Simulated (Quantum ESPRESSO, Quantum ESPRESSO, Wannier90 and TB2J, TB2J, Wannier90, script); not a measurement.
**KTiS2: a test of exchange couplings that could not be completed**

Aim: exchange couplings of KTiS2 from a Wannier model, and a test of them on the energies of other orders.

Calculated with Quantum ESPRESSO, Wannier90 and TB2J; PBE, plane waves, collinear spins.

This is a report of a sequence of runs, with most program output left out.

## 1. Set-up

The structure is trigonal, space group R3m (No. 160). Conventional cell: a = 3.650 Å, b = 3.650 Å, c = 22.115 Å, α = 90.00°, β = 90.00°, γ = 120.00°. Nearest to K lie 6 S at 3.10 to 3.15 Å. Nearest to Ti lie 6 S at 2.51 to 2.52 Å. Nearest to S lie 3 Ti at 2.51 Å and 3 K at 3.10 Å. S has 3 Ti at 2.52 Å and 3 K at 3.15 Å nearest. Farther neighbours and most contacts between anions are not listed.

The cell is taken from the Materials Project. The cell comes from a database of computed structures and need not be a phase that has been made.

## 2. Collinear state

Isotropic couplings come from the two spin channels of a collinear state, so this run has no spin–orbit coupling. It also sets the energy scale for the windows.

Starting order: parallel moments.

scf.in reads:

```
&control
  calculation = 'scf', prefix = 'w', outdir = './tmp', pseudo_dir = './pseudo'
/
&system
  ibrav = 0, nat = 4, ntyp = 3
  ecutwfc = 71
  occupations = 'smearing', smearing = 'fd', degauss = 0.003675
  nbnd = 25
  nspin = 2
  starting_magnetization(2) = 0.125
/
&electrons
  conv_thr = 1e-09, mixing_beta = 0.4, mixing_mode = 'plain', electron_maxstep = 100
/
CELL_PARAMETERS angstrom
 1.82503222 1.05368284 7.37177871
 -1.82503222 1.05368284 7.37177871
 0.00000000 -2.10736569 7.37177871
ATOMIC_SPECIES
 K 1.0 K.upf
 Ti 1.0 Ti.upf
 S 1.0 S.upf
ATOMIC_POSITIONS crystal
 K 0.81833100 0.81833100 0.81833100
 Ti 0.98680100 0.98680100 0.98680100
 S 0.38218800 0.38218800 0.38218800
 S 0.59067900 0.59067900 0.59067900
K_POINTS automatic
 7 7 7 0 0 0
```

Started as:

```sh
$ OMP_NUM_THREADS=1 mpirun -n 4 pw.x -nk 4 -in scf.in > scf.out
```

Elapsed: 2.8 min, on 4 MPI ranks of Intel Xeon Platinum 8488C (Sapphire Rapids), shared host.

Read from the output:

```yaml
fermi_energy: 8.513 eV
magnetization: 0.96 μB
absolute_magnetization: 1.09 μB
```

Spin moment in the sphere by atom:

```tsv
atom	spin moment in the sphere (μB)
K1	0.006
Ti2	0.729
S3	-0.017
S4	-0.020
```

The run ends ferromagnetic, in the typed pattern.

## 3. States on the Wannier mesh

This interface needs every point of a uniform mesh, without symmetry, and many empty states for the outer window.

nscf.in reads:

```
&control
  calculation = 'nscf', prefix = 'w', outdir = './tmp', pseudo_dir = './pseudo', verbosity = 'low'
/
&system
  ibrav = 0, nat = 4, ntyp = 3
  ecutwfc = 71
  occupations = 'smearing', smearing = 'fd', degauss = 0.003675
  nbnd = 31
  nspin = 2
  starting_magnetization(2) = 0.125
  nosym = .true., noinv = .true.
/
&electrons
  conv_thr = 1e-09, mixing_beta = 0.4, mixing_mode = 'plain', electron_maxstep = 100, diago_full_acc = .true.
/
CELL_PARAMETERS angstrom
 1.82503222 1.05368284 7.37177871
 -1.82503222 1.05368284 7.37177871
 0.00000000 -2.10736569 7.37177871
ATOMIC_SPECIES
 K 1.0 K.upf
 Ti 1.0 Ti.upf
 S 1.0 S.upf
ATOMIC_POSITIONS crystal
 K 0.81833100 0.81833100 0.81833100
 Ti 0.98680100 0.98680100 0.98680100
 S 0.38218800 0.38218800 0.38218800
 S 0.59067900 0.59067900 0.59067900
K_POINTS crystal
125
 0.0000000000 0.0000000000 0.0000000000 0.00800000
 0.0000000000 0.0000000000 0.2000000000 0.00800000
 0.0000000000 0.0000000000 0.4000000000 0.00800000
 ... (the rest of the uniform mesh)
```

Started as:

```sh
$ OMP_NUM_THREADS=1 mpirun -n 4 pw.x -nk 4 -in nscf.in > nscf.out
```

It took 8.2 min on 4 MPI ranks; 33 min of CPU time.

## 4. The interface to Wannier90, spin up

Overlaps and projections are written for Wannier90; the same call with spin_component = 'down' serves the other channel.

pw2wan.in reads:

```
&inputpp
  outdir = './tmp', prefix = 'w', seedname = 'w_up'
  write_mmn = .true., write_amn = .true., spin_component = 'up'
/
```

Started as:

```sh
$ OMP_NUM_THREADS=1 mpirun -n 4 pw2wannier90.x -in pw2wan.in > pw2wannier90_up.out
```

It took 28 s on 4 MPI ranks; 1.9 min of CPU time.

## 5. Subspace and localisation, spin up

Wannier90 first disentangles the subspace, then fixes the gauge.

w_up.win reads:

```
num_wann = 14
num_bands = 23
exclude_bands = 1-8
dis_win_max = 16.5
dis_froz_max = 11.51
dis_num_iter = 200
dis_conv_tol = 1e-7
dis_mix_ratio = 0.8
num_iter = 100
conv_tol = 1e-6
conv_window = 4
num_print_cycles = 50
guiding_centres = true
write_hr = true
write_xyz = true
begin projections
f=0.986801,0.986801,0.986801:s;d
f=0.382188,0.382188,0.382188:s;p
f=0.590679,0.590679,0.590679:s;p
end projections
begin unit_cell_cart
ang
 1.82503222 1.05368284 7.37177871
 -1.82503222 1.05368284 7.37177871
 0.00000000 -2.10736569 7.37177871
end unit_cell_cart
begin atoms_frac
K 0.81833100 0.81833100 0.81833100
Ti 0.98680100 0.98680100 0.98680100
S 0.38218800 0.38218800 0.38218800
S 0.59067900 0.59067900 0.59067900
end atoms_frac
mp_grid = 5 5 5
begin kpoints
 0.0000000000 0.0000000000 0.0000000000
 0.0000000000 0.0000000000 0.2000000000
 0.0000000000 0.0000000000 0.4000000000
 ... (the rest of the uniform mesh)
end kpoints
```

Started as:

```sh
$ OMP_NUM_THREADS=1 mpirun -n 4 wannier90.x w_up > wannier90_up.out
```

Read from the output:

```yaml
gauge_invariant_spread: 20.19 Å²
diagonal_spread: 10.08 Å²
off_diagonal_spread: 11.91 Å²
total_spread: 42.18 Å²
```

Interpolated by postw90 (geninterp) along a path through the zone, the model misses the run's bands near the Fermi energy by 68 meV r.m.s. (840 meV at most).

## 6. Subspace and localisation, spin down

w_dn.win is the same file as w_up.win; the overlaps are those of the other spin channel.

Started as:

```sh
$ OMP_NUM_THREADS=1 mpirun -n 4 wannier90.x w_dn > wannier90_dn.out
```

Numbers from this step:

```
gauge-invariant spread : 20.30 Å²
diagonal spread        : 23.78 Å²
off-diagonal spread    : 3.179 Å²
total spread           : 47.26 Å²
```

Interpolated by postw90 (geninterp) along a path through the zone, the model misses the run's bands near the Fermi energy by 23 meV r.m.s. (158 meV at most).

## 7. Couplings by TB2J

Started as:

```sh
$ OMP_NUM_THREADS=1 wann2J.py --posfile POSCAR --efermi 8.5129 --kmesh 7 7 7 --elements Ti --prefix_up w_up --prefix_down w_dn --emin -15.2 --nz 60 --rcut 8 --np 1 --output_path TB2J_results > tb2j.out
```

The first shells as TB2J gives them (meV; mean, least and largest), not tested:

```tsv
pair	distance (Å)	pairs	mean	least	largest
Ti-Ti	3.650	6	8.49	8.49	8.50
Ti-Ti	6.322	6	-1.23	-1.52	-1.08
Ti-Ti	7.300	6	-0.417	-0.438	-0.376
```

## 8. Order ferro +

order.in reads:

```
&control
  calculation = 'scf', prefix = 'w', outdir = './tmp', pseudo_dir = './pseudo'
/
&system
  ibrav = 0, nat = 4, ntyp = 3
  ecutwfc = 71
  occupations = 'smearing', smearing = 'fd', degauss = 0.003675
  nspin = 2
  starting_magnetization(2) = 0.125
/
&electrons
  conv_thr = 1e-07, mixing_beta = 0.25, mixing_mode = 'local-TF', electron_maxstep = 100
/
CELL_PARAMETERS angstrom
 1.82503222 1.05368284 7.37177871
 -1.82503222 1.05368284 7.37177871
 0.00000000 -2.10736569 7.37177871
ATOMIC_SPECIES
 K 1.0 K.upf
 Ti 1.0 Ti.upf
 S 1.0 S.upf
ATOMIC_POSITIONS crystal
 K 0.81833100 0.81833100 0.81833100
 Ti 0.98680100 0.98680100 0.98680100
 S 0.38218800 0.38218800 0.38218800
 S 0.59067900 0.59067900 0.59067900
K_POINTS automatic
 10 10 10 0 0 0
```

Started as:

```sh
$ OMP_NUM_THREADS=1 mpirun -n 4 pw.x -nk 4 -in order.in > order.out
```

The job ended after 5.8 min (4 MPI ranks).

The run ends ferromagnetic, with a largest moment of 0.74 μB and 0.000 eV an atom from the first run.

## 9. Order antiferro q=(0,0,1/2) +−

order.in reads:

```
&control
  calculation = 'scf', prefix = 'w', outdir = './tmp', pseudo_dir = './pseudo'
/
&system
  ibrav = 0, nat = 8, ntyp = 4
  ecutwfc = 71
  occupations = 'smearing', smearing = 'fd', degauss = 0.003675
  nspin = 2
  starting_magnetization(2) = 0.125
  starting_magnetization(3) = -0.125
/
&electrons
  conv_thr = 1e-07, mixing_beta = 0.25, mixing_mode = 'local-TF', electron_maxstep = 100
/
CELL_PARAMETERS angstrom
 1.82503222 1.05368284 7.37177871
 -1.82503222 1.05368284 7.37177871
 0.00000000 -4.21473138 14.74355742
ATOMIC_SPECIES
 K 1.0 K.upf
 Ti1 1.0 Ti.upf
 Ti2 1.0 Ti.upf
 S 1.0 S.upf
ATOMIC_POSITIONS crystal
 K 0.81833100 0.81833100 0.40916550
 K 0.81833100 0.81833100 0.90916550
 Ti1 0.98680100 0.98680100 0.49340050
 Ti2 0.98680100 0.98680100 0.99340050
 S 0.38218800 0.38218800 0.19109400
 S 0.38218800 0.38218800 0.69109400
 S 0.59067900 0.59067900 0.29533950
 S 0.59067900 0.59067900 0.79533950
K_POINTS automatic
 10 10 5 0 0 0
```

It took 31 min on 4 MPI ranks.

The run was cut off at its time limit.

## 10. Summary of results

* test of the couplings: not completed

What this shows: The Wannier model misses the run's bands near the Fermi energy by more than the limits of 50 meV r.m.s. or 400 meV, so its couplings aren't tested.

[Logs and program files are shortened in this print: banners, set-up blocks, solver, clock and traceback lines can be left out without a mark of their own.]

[Logs are printed without paths, hosts, clocks, repeated set-up lines and the standing remarks that a program may print on its own settings, such as how far it seeks lower states.]

[Hosts, paths, dates, database ids (printed as entryN), source tags and the programs' standing remarks are cut or masked in the printed files.]

[Where a cell is said to come from a database of computed structures, the database is the Materials Project.]

[Lattice constants of own cells that a recipe calls measured were typed without a cited source.]

[This study's Quantum ESPRESSO runs used version 7.5.]
